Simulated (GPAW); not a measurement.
# HfS2: what the settings do to the optical spectrum, part 2 of 2

Settings are changed, step by step, from a base run on HfS2.

GPAW 26.7.0; DFT, PBE, plane-wave PAW (GPAW data sets), scalar-relativistic, RPA, optical limit.

So far, electronic dielectric constant ε∞, mean over x, y and z (by symmetry where fewer were run): step 3 (dielectric function, RPA) 7.07.

## 7. Scissors of 1.6 eV

File df.py:

```python
from gpaw.response.df import DielectricFunction

df = DielectricFunction('full.gpw', frequencies={'type': 'nonlinear', 'domega0': 0.03, 'omega2': 8},
                        ecut=50,
                        eta=0.15,
                        nbands=63,
                        eshift=1.6,
                        txt='df.txt')
for direction in ['x', 'z']:
    df.get_dielectric_function(xc='RPA', direction=direction, filename=f'df_{direction}.csv')
```

Started as:

```bash
> OMP_NUM_THREADS=1 python df.py
```

What it wrote:

```text
Using integrator: PointIntegrator
NonLinearFrequencyDescriptor(from 0.000 to 105.287 eV, 545 points)
Nonperiodic BCs:  [False False False]
Using integrator: PointIntegrator
NonLinearFrequencyDescriptor(from 0.000 to 105.287 eV, 545 points)
Nonperiodic BCs:  [False False False]

Calculating chi0 body with:
    Ground state adapter containing:
    Number of spins: 1
    Number of kpoints: 720
    Number of irreducible kpoints: 81
    Number of completely occupied states: 12
    Number of partially occupied states: 12

    Linear response parametrization:
    q_c: [0.0, 0.0, 0.0]
[...]
Calculating chi0 optical extensions with:
    Ground state adapter containing:
    Number of spins: 1
    Number of kpoints: 720
    Number of irreducible kpoints: 81
    Number of completely occupied states: 12
    Number of partially occupied states: 12

    Linear response parametrization:
    Number of frequency points: 545
    Planewave cutoff: 50.0
    Number of bands: 63
    Number of planewaves: 55
    Broadening (eta): 0.15
Integrating chi0 head and wings.

Symmetries of q_c:
    Direct symmetries (Uq -> q): 12
    Indirect symmetries (TUq -> q): 0
In total 12 allowed symmetries.

81 groups of equivalent kpoints. 88.75% reduction.

Integral kind: spectral function wings
```

Run time: 25 s. Hardware: 1 thread of Arm Neoverse V1, shared host; peak memory 0.31 GiB.

Read-outs, printed or worked out from the files:

```
electronic dielectric constant ε∞, mean over x, y and z (by symmetry where fewer were run) : 5.511
main peak of Im epsilon, first axis                                                        : 4.190 eV
```

The runs together, line E ∥ x. Table of Im ε, E ∥ x by photon energy; read off at these points:

| photon energy (eV) | base run | scissors of 1.6 eV |
| --- | --- | --- |
| 0.00 | 0 | 0 |
| 0.50 | 0.102 | 0.0271 |
| 1.00 | 0.258 | 0.0582 |
| 1.50 | 0.643 | 0.0995 |
| 2.00 | 3.22 | 0.163 |
| 2.50 | 12.6 | 0.280 |
| 2.59 | 13.7 | 0.313 |
| 3.00 | 9.80 | 0.574 |
| 3.50 | 4.42 | 2.16 |
| 4.00 | 3.29 | 10.8 |
| 4.20 | 3.16 | 13.8 |
| 4.50 | 3.64 | 9.62 |
| 5.00 | 4.28 | 6.04 |
| 5.50 | 6.86 | 3.20 |
| 6.00 | 7.22 | 3.31 |
| 6.33 | 8.06 | 4.19 |
| 6.50 | 7.76 | 4.00 |
| 7.00 | 6.93 | 6.51 |
| 7.50 | 5.18 | 6.96 |
| 8.00 | 4.24 | 8.07 |
| 8.50 | 3.99 | 7.04 |
| 9.00 | 3.49 | 5.44 |
| 9.50 | 3.30 | 4.24 |
| 10.00 | 3.08 | 4.03 |
| 10.50 | 2.24 | 3.64 |
| 11.00 | 1.53 | 3.29 |
| 11.50 | 1.20 | 3.20 |
| 12.00 | 1.25 | 2.39 |
| 12.50 | 1.30 | 1.74 |
| 13.00 | 1.31 | 1.25 |
| 13.50 | 1.40 | 1.26 |

ε∞ goes from 7.07 to 5.51 and the main peak goes from 2.59 to 4.19 eV, at about the same cost with the bands' step included (this step alone took 25 s, against 25 s).

## 8. Scissors of 2 eV

Edit df.py of step 7 so:

```diff
@@ -6,3 +6,3 @@
                         nbands=63,
-                        eshift=1.6,
+                        eshift=2.0,
                         txt='df.txt')
```

Started as:

```bash
> OMP_NUM_THREADS=1 python df.py
```

What it wrote:

```text
Using integrator: PointIntegrator
NonLinearFrequencyDescriptor(from 0.000 to 105.287 eV, 545 points)
Nonperiodic BCs:  [False False False]
Using integrator: PointIntegrator
NonLinearFrequencyDescriptor(from 0.000 to 105.287 eV, 545 points)
Nonperiodic BCs:  [False False False]

Calculating chi0 body with:
    Ground state adapter containing:
    Number of spins: 1
    Number of kpoints: 720
    Number of irreducible kpoints: 81
    Number of completely occupied states: 12
    Number of partially occupied states: 12

    Linear response parametrization:
    q_c: [0.0, 0.0, 0.0]
[...]
Calculating chi0 optical extensions with:
    Ground state adapter containing:
    Number of spins: 1
    Number of kpoints: 720
    Number of irreducible kpoints: 81
    Number of completely occupied states: 12
    Number of partially occupied states: 12

    Linear response parametrization:
    Number of frequency points: 545
    Planewave cutoff: 50.0
    Number of bands: 63
    Number of planewaves: 55
    Broadening (eta): 0.15
Integrating chi0 head and wings.

Symmetries of q_c:
    Direct symmetries (Uq -> q): 12
    Indirect symmetries (TUq -> q): 0
In total 12 allowed symmetries.

81 groups of equivalent kpoints. 88.75% reduction.

Integral kind: spectral function wings
```

Elapsed: 25 s, on 1 thread; peak memory 0.31 GiB.

Numbers from this step:

| Item | Value |
| --- | --- |
| electronic dielectric constant ε∞, mean over x, y and z (by symmetry where fewer were run) | 5.258 |
| main peak of Im epsilon, first axis | 4.590 eV |

The runs together, line E ∥ x. The Im ε, E ∥ x by photon energy; read off at these points:

| photon energy (eV) | base run | scissors of 2 eV |
| --- | --- | --- |
| 0.00 | 0 | 0 |
| 0.50 | 0.102 | 0.0213 |
| 1.00 | 0.258 | 0.0451 |
| 1.50 | 0.643 | 0.0751 |
| 2.00 | 3.22 | 0.118 |
| 2.50 | 12.6 | 0.187 |
| 2.59 | 13.7 | 0.204 |
| 3.00 | 9.80 | 0.323 |
| 3.50 | 4.42 | 0.697 |
| 4.00 | 3.29 | 3.28 |
| 4.50 | 3.64 | 12.8 |
| 4.61 | 4.14 | 13.7 |
| 5.00 | 4.28 | 9.96 |
| 5.50 | 6.86 | 4.53 |
| 6.00 | 7.22 | 3.35 |
| 6.33 | 8.06 | 3.23 |
| 6.50 | 7.76 | 3.69 |
| 7.00 | 6.93 | 4.32 |
| 7.50 | 5.18 | 6.91 |
| 8.00 | 4.24 | 7.27 |
| 8.33 | 4.07 | 8.13 |
| 8.50 | 3.99 | 7.82 |
| 9.00 | 3.49 | 6.98 |
| 9.50 | 3.30 | 5.22 |
| 10.00 | 3.08 | 4.27 |
| 10.50 | 2.24 | 4.01 |
| 11.00 | 1.53 | 3.51 |
| 11.50 | 1.20 | 3.32 |
| 12.00 | 1.25 | 3.11 |
| 12.50 | 1.30 | 2.26 |
| 13.00 | 1.31 | 1.54 |
| 13.50 | 1.40 | 1.22 |

ε∞ goes from 7.07 to 5.26 and the main peak goes from 2.59 to 4.59 eV, at about the same cost with the bands' step included (this step alone took 25 s, against 25 s).

## 9. The ladder

Times include the step that made the bands; memory is that of the last step alone.

Times are for 1 thread of Arm Neoverse V1, shared host. Results by setting:

| no. | run | main peak of Im epsilon, first axis (eV) | electronic dielectric constant ε∞, mean over x, y and z (by symmetry where fewer were run) | time | memory (GiB) |
| --- | --- | --- | --- | --- | --- |
| 1 | dielectric function, RPA | 2.589 | 7.075 | 4.8 min | 0.31 |
| 2 | scissors of 0.4 eV | 2.990 | 6.564 | 4.8 min | 0.31 |
| 3 | scissors of 0.8 eV | 3.390 | 6.150 | 4.8 min | 0.31 |
| 4 | scissors of 1.2 eV | 3.790 | 5.805 | 4.8 min | 0.31 |
| 5 | scissors of 1.6 eV | 4.190 | 5.511 | 4.8 min | 0.31 |
| 6 | scissors of 2 eV | 4.590 | 5.258 | 4.8 min | 0.31 |

## 10. Outcome

| Quantity | Value |
| --- | --- |
| electronic dielectric constant ε∞, mean over x, y and z (by symmetry where fewer were run) (RPA) | 7.07 |
| main peak of Im epsilon, first axis | 2.59 eV |

ε∞ moves most in “scissors of 2 eV” (-26 %), “scissors of 1.6 eV” (-22 %) and “scissors of 1.2 eV” (-18 %). On the mesh the gap is 1.22 eV and the least direct gap 1.92 eV, so on this mesh the band edges lie at different points. Excitons and phonon-assisted transitions are missing; PBE gaps are as a rule too small, which pulls the onset down and ε∞ up. Spin-orbit coupling is left out although heavy atoms are present. The sum runs over mesh points, so small or evenly spaced maxima can still be ripples of the mesh. In this version of GPAW the matrix elements of the optical limit are incomplete, which can lower ε − 1 by up to a tenth where first-row anions or d states rule, and shift it by more in d metals.

[Machine, clock and banner lines and Python warnings are left out of the logs.]

[Logs are printed without paths, hosts, clocks, repeated set-up lines and the standing remarks that a program may print on its own settings, such as how far it seeks lower states.]

[Hosts, paths, dates, database ids (printed as entryN), source tags and the programs' standing remarks are cut or masked in the printed files.]
